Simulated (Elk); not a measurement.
**RbCaH3 (Pm-3m): optical spectra by all-electron TDDFT kernels and BSE**

Aim: the absorption spectrum of RbCaH3 (Pm-3m) from independent particles, RPA, two TDDFT kernels and the Bethe-Salpeter equation.

Main program and level: Elk 11.2.3 (patched build); LDA with a scissors shift, linear response and BSE, all-electron APW+lo.

Most raw output is cut from this account.

## Step 1: Starting point

Symmetry: Pm-3m, No. 221, cubic system. Conventional cell: a = 4.547 Å, b = 4.547 Å, c = 4.547 Å, α = 90.00°, β = 90.00°, γ = 90.00°. Nearest to Rb lie 12 H at 3.22 Å. Ca has 6 H at 2.27 Å nearest. Nearest to H lie 2 Ca at 2.27 Å and 8 H at 3.22 Å and 4 Rb at 3.22 Å. Farther neighbours are not listed.

Coordinates:

```cif
data_structure
_symmetry_space_group_name_H-M 'Pm-3m'
_symmetry_Int_Tables_number 221
_cell_length_a 4.5470
_cell_length_b 4.5470
_cell_length_c 4.5470
_cell_angle_alpha 90.000
_cell_angle_beta 90.000
_cell_angle_gamma 90.000
_cell_volume 94.01
loop_
_atom_site_label
_atom_site_type_symbol
_atom_site_symmetry_multiplicity
_atom_site_Wyckoff_symbol
_atom_site_fract_x
_atom_site_fract_y
_atom_site_fract_z
_atom_site_occupancy
Rb1 Rb 1 a 0.00000 0.00000 0.00000 1
Ca1 Ca 1 b 0.50000 0.50000 0.50000 1
H1 H 3 c 0.00000 0.50000 0.50000 1
```

The cell and positions come from the Crystallography Open Database and are kept as given unless a step says otherwise.

## Step 2: Ground state

Contents of elk.in:

```
tasks
  0

xctype
  3

rgkmax
  8.5

gmaxvr
  18.0

lmaxapw
  10

lmaxo
  8

nxlo
  2

lorbcnd
  .true.

autolinengy
  .true.

tshift
  .false.

ngridk
  4 4 4

swidth
  0.0005

maxscl
  80

sppath
  './'

avec
  8.5925846887 0.0000000000 0.0000000000
  0.0000000000 8.5925846887 0.0000000000
  0.0000000000 0.0000000000 8.5925846887

atoms
  3
  'Rb.in'
  1
  0.0000000000 0.0000000000 0.0000000000
  'Ca.in'
  1
  0.5000000000 0.5000000000 0.5000000000
  'H.in'
  3
  0.0000000000 0.5000000000 0.5000000000
  0.5000000000 0.0000000000 0.5000000000
  0.5000000000 0.5000000000 0.0000000000
```

Launch:

```sh
$ OMP_NUM_THREADS=4 elk > log
```

The job ended after 62 s (4 threads of Arm Neoverse V1, shared host; peak memory 0.62 GiB; 3.4 min of CPU time).

Gap 2.93 eV, least direct gap 2.93 eV on this mesh.

## Step 3: TB09 potential

The TB09 potential is fitted to give wider gaps than a GGA at the cost of a density functional; the difference of the two least direct gaps sets the scissors shift.

elk.in, as its differences from that of step 2:

```diff
@@ -4,3 +4,3 @@
 xctype
-  3
+  100 208 12
 
@@ -18,9 +18,3 @@
 
-nxlo
-  2
-
 lorbcnd
-  .true.
-
-autolinengy
   .true.
@@ -37,3 +31,12 @@
 maxscl
-  80
+  35
+
+mixtype
+  3
+
+epspot
+  1.e-5
+
+epsengy
+  1.0
```

Launch:

```sh
$ OMP_NUM_THREADS=4 elk > log
```

Run time: 3.1 min. Hardware: 4 threads; peak memory 0.65 GiB.

Gap 5.13 eV, least direct gap 5.13 eV on this mesh. The potential's own target was not met, but the gap had settled. The shift taken is 2.194 eV.

## Step 4: Shifted mesh for spectra

Spectra converge faster on a mesh shifted off the symmetry points, so the states are solved again there.

elk.in, as its differences from that of step 3:

```diff
@@ -4,3 +4,3 @@
 xctype
-  100 208 12
+  3
 
@@ -18,3 +18,9 @@
 
+nxlo
+  2
+
 lorbcnd
+  .true.
+
+autolinengy
   .true.
@@ -31,12 +37,9 @@
 maxscl
-  35
+  80
 
-mixtype
-  3
+vkloff
+  0.05 0.15 0.25
 
-epspot
-  1.e-5
-
-epsengy
-  1.0
+nempty
+  10
```

Launch:

```sh
$ OMP_NUM_THREADS=4 elk > log
```

Elapsed: 5.6 min, on 4 threads; peak memory 0.72 GiB.

Gap 3.01 eV, least direct gap 3.01 eV on this mesh.

## Step 5: Independent particles

The simplest spectrum: a sum over transitions, no local fields.

elk.in, as its differences from that of step 4:

```diff
@@ -1,3 +1,4 @@
 tasks
-  0
+  120
+  121
 
@@ -33,8 +34,2 @@
 
-swidth
-  0.0005
-
-maxscl
-  80
-
 vkloff
@@ -44,2 +39,20 @@
   10
+
+swidth
+  0.00551
+
+scissor
+  0.08061
+
+gmaxrf
+  2.5
+
+wplot
+  282 100 0
+  0.0 0.5191
+
+optcomp
+  1 1
+  2 2
+  3 3
```

Launch:

```sh
$ OMP_NUM_THREADS=4 elk > log
```

The job ended after 5.4 s (4 threads; peak memory 0.32 GiB; 21 s of CPU time).

ε(0) = 2.88, tallest peak 5.72 at 8.52 eV.

## Step 6: RPA with local fields

Local fields come in through the Hartree kernel.

elk.in, as its differences from that of step 5:

```diff
@@ -1,4 +1,3 @@
 tasks
-  120
-  121
+  320
 
@@ -47,3 +46,3 @@
 gmaxrf
-  2.5
+  1.5
 
@@ -57,2 +56,5 @@
   3 3
+
+fxctype
+  1
```

Launch:

```sh
$ OMP_NUM_THREADS=4 elk > log
```

The job ended after 28 s (4 threads; peak memory 0.39 GiB).

ε(0) = 2.64, tallest peak 5.53 at 8.97 eV.

## Step 7: Bootstrap kernel

The bootstrap kernel is long-ranged and tied to the screening, and can bind an exciton.

elk.in, as its differences from that of step 6:

```diff
@@ -58,3 +58,3 @@
 fxctype
-  1
+  210
```

Launch:

```sh
$ OMP_NUM_THREADS=4 elk > log
```

Run time: 29 s. Hardware: 4 threads; peak memory 0.39 GiB; 1.8 min of CPU time.

ε(0) = 3.17, tallest peak 5.35 at 8.06 eV.

## Step 8: Adiabatic LDA kernel

A local kernel lacks the 1/q² term that binds excitons in a solid.

elk.in, as its differences from that of step 7:

```diff
@@ -58,3 +58,3 @@
 fxctype
-  210
+  3
```

Launch:

```sh
$ OMP_NUM_THREADS=4 elk > log
```

Elapsed: 34 s, on 4 threads; peak memory 0.4 GiB.

ε(0) = 2.81, tallest peak 5.68 at 8.62 eV.

## Step 9: Inverse dielectric matrix

The static inverse dielectric matrix screens the electron-hole attraction in the next steps.

elk.in, as its differences from that of step 8:

```diff
@@ -1,3 +1,3 @@
 tasks
-  320
+  180
 
@@ -46,3 +46,3 @@
 gmaxrf
-  1.5
+  2.5
 
@@ -56,5 +56,2 @@
   3 3
-
-fxctype
-  3
```

Launch:

```sh
$ OMP_NUM_THREADS=4 elk > log
```

It took 11 min on 4 threads; peak memory 0.4 GiB.

## Step 10: BSE

Light makes an electron and a hole together. The Bethe-Salpeter equation adds their screened attraction and their exchange, in a window of bands around the gap.

elk.in, as its differences from that of step 9:

```diff
@@ -1,3 +1,5 @@
 tasks
-  180
+  185
+  186
+  187
 
@@ -57,2 +59,8 @@
 
+nvbse
+  4
+
+ncbse
+  4
+
 sppath
```

Launch:

```sh
$ OMP_NUM_THREADS=4 elk > log
```

The job ended after 4 min (4 threads; peak memory 0.43 GiB; 19 min of CPU time).

ε(0) = 2.28, tallest peak 7.03 at 4.36 eV; lowest state 4.263 eV.

The ε₂, BSE has structure finer than the step of the table below, so its rows give means over 0.5 eV, whole bins alone (the curve runs from 0 to 14.1 eV). Peaks (eV: height): 4.36: 7.03, 4.86: 4.05, 6.81: 3.43.

Broadening 0.15 eV; scissors 2.19 eV from TB09; shifted mesh; transition window only; mean of xx, yy and zz. Limits: finite bands, cutoff and mesh; exciton not shown settled in the k mesh. ε₂, BSE against photon energy; means over each step:

```csv
photon energy (eV),"ε₂, BSE"
0.5,0.00754
1.0,0.0161
1.5,0.0272
2.0,0.0436
2.5,0.0714
3.0,0.129
3.5,0.300
4.0,1.65
4.5,4.61
5.0,3.48
5.5,2.22
6.0,1.34
6.5,1.87
7.0,2.34
7.5,1.29
8.0,0.520
8.5,0.258
9.0,0.159
9.5,0.0902
10.0,0.0454
10.5,0.0284
11.0,0.0228
11.5,0.0193
12.0,0.0184
12.5,0.0217
13.0,0.0427
13.5,0.255
```

## Step 11: BSE, triplet (no exchange term)

elk.in, as its differences from that of step 10:

```diff
@@ -65,2 +65,5 @@
 
+hxbse
+  .false.
+
 sppath
```

Launch:

```sh
$ OMP_NUM_THREADS=4 elk > log
```

Run time: 3.1 min. Hardware: 4 threads; peak memory 0.41 GiB.

The lowest triplet lies at 4.044 eV; without spin-orbit coupling triplets are dark, so no spectrum is read.

## Step 12: BSE, no direct term

elk.in, as its differences from that of step 11:

```diff
@@ -65,3 +65,3 @@
 
-hxbse
+hdbse
   .false.
```

Launch:

```sh
$ OMP_NUM_THREADS=4 elk > log
```

Elapsed: 60 s, on 4 threads; peak memory 0.43 GiB; 5.4 min of CPU time.

ε(0) = 1.92, tallest peak 4.14 at 8.42 eV; lowest state 5.214 eV.

## Step 13: BSE, fewer transitions

elk.in, as its differences from that of step 12:

```diff
@@ -60,9 +60,6 @@
 nvbse
-  4
+  3
 
 ncbse
-  4
-
-hdbse
-  .false.
+  3
```

Launch:

```sh
$ OMP_NUM_THREADS=4 elk > log
```

Wall time 3.1 min (4 threads); peak memory 0.41 GiB.

ε(0) = 1.86, tallest peak 6.04 at 4.36 eV; lowest state 4.267 eV.

## Step 14: BSE, beyond Tamm-Dancoff

elk.in, as its differences from that of step 13:

```diff
@@ -60,6 +60,9 @@
 nvbse
-  3
+  4
 
 ncbse
-  3
+  4
+
+bsefull
+  .true.
```

Launch:

```sh
$ OMP_NUM_THREADS=4 elk > log
```

Wall time 7.1 min (4 threads); peak memory 0.47 GiB; 28 min of CPU time.

ε(0) = 2.28, tallest peak 7.15 at 4.36 eV; lowest state 4.261 eV.

## Step 15: BSE, a keyword of another program

elk.in, as its differences from that of step 14:

```diff
@@ -65,4 +65,4 @@
 
-bsefull
-  .true.
+nbandso
+  4
```

Launch:

```sh
$ OMP_NUM_THREADS=4 elk > log
```

Wall time 0.01 s (4 threads); peak memory 0.04 GiB.

The run stopped with an error after 0.01 s.

The program's words: Error(readinput): invalid block name : nbandso

The fault put into this input: a keyword that this program doesn't know.

## Step 16: The spectra together

All on the shifted 4×4×4 mesh, broadened by 0.15 eV. Times are wall times on 4 threads of Arm Neoverse V1, shared host, good to a factor of about two. BSE times leave out the screening step.

```csv
level,ε(0),tallest peak (eV),height,lowest state (eV),binding (eV),time
independent particles,2.88,8.52,5.72,-,-,5.4 s
RPA with local fields,2.64,8.97,5.53,-,-,28 s
bootstrap kernel,3.17,8.06,5.35,-,-,29 s
adiabatic LDA kernel,2.81,8.62,5.68,-,-,34 s
BSE,2.28,4.36,7.03,4.263,0.941,4 min
"BSE, triplet (no exchange term)",-,-,-,4.044,1.161,3.1 min
"BSE, no direct term",1.92,8.42,4.14,5.214,-0.010,60 s
"BSE, fewer transitions",1.86,4.36,6.04,4.267,0.938,3.1 min
"BSE, beyond Tamm-Dancoff",2.28,4.36,7.15,4.261,0.943,7.1 min
```

## Step 17: Summary of results

- LDA gap: 2.93 eV
- TB09 gap: 5.13 eV (loop not fully converged; the shift rests on it)
- lowest exciton, BSE: 4.26 eV (not settled in the k mesh)
- kernel nearest to BSE: bootstrap kernel

Judged by the weight under ε₂ up to 1 eV above the direct gap, bootstrap kernel comes nearest to BSE (60 % of it); the others hold 29 % (independent particles), 26 % (adiabatic LDA kernel) and 21 % (RPA with local fields). BSE puts the lowest exciton at 4.26 eV, 0.94 eV under the least direct gap on this mesh; one mesh cell's Coulomb term is 0.85 eV, so the binding is not shown settled. Local fields lower ε(0) from 2.88 to 2.64. BSE gives 2.28 from its narrow window of bands, against 1.92 without the direct term. No kernel puts its tallest peak under the direct gap; smaller peaks under it are not judged by this test. The variant «triplet (no exchange term)» moves the lowest state by −0.219 eV. The variant «no direct term» moves the lowest state by +0.951 eV. The variant «fewer transitions» moves the lowest state by +0.004 eV. The variant «beyond Tamm-Dancoff» moves the lowest state by −0.002 eV. The mesh is coarse, so peak shapes are jagged and only trends between levels carry over. The shifted mesh breaks the symmetry, so axes that should agree can differ.

[Paths, hosts, dates, memory and timing lines, banners, echoed tables and standing remarks are left out of the program output.]

[Logs are printed without paths, hosts, clocks, repeated set-up lines and the standing remarks that a program may print on its own settings, such as how far it seeks lower states.]

[Runs of the session that timed out or met a known fault of the program may be left out.]

[Hosts, paths, dates, database ids (printed as entryN), source tags and the programs' standing remarks are cut or masked in the printed files.]
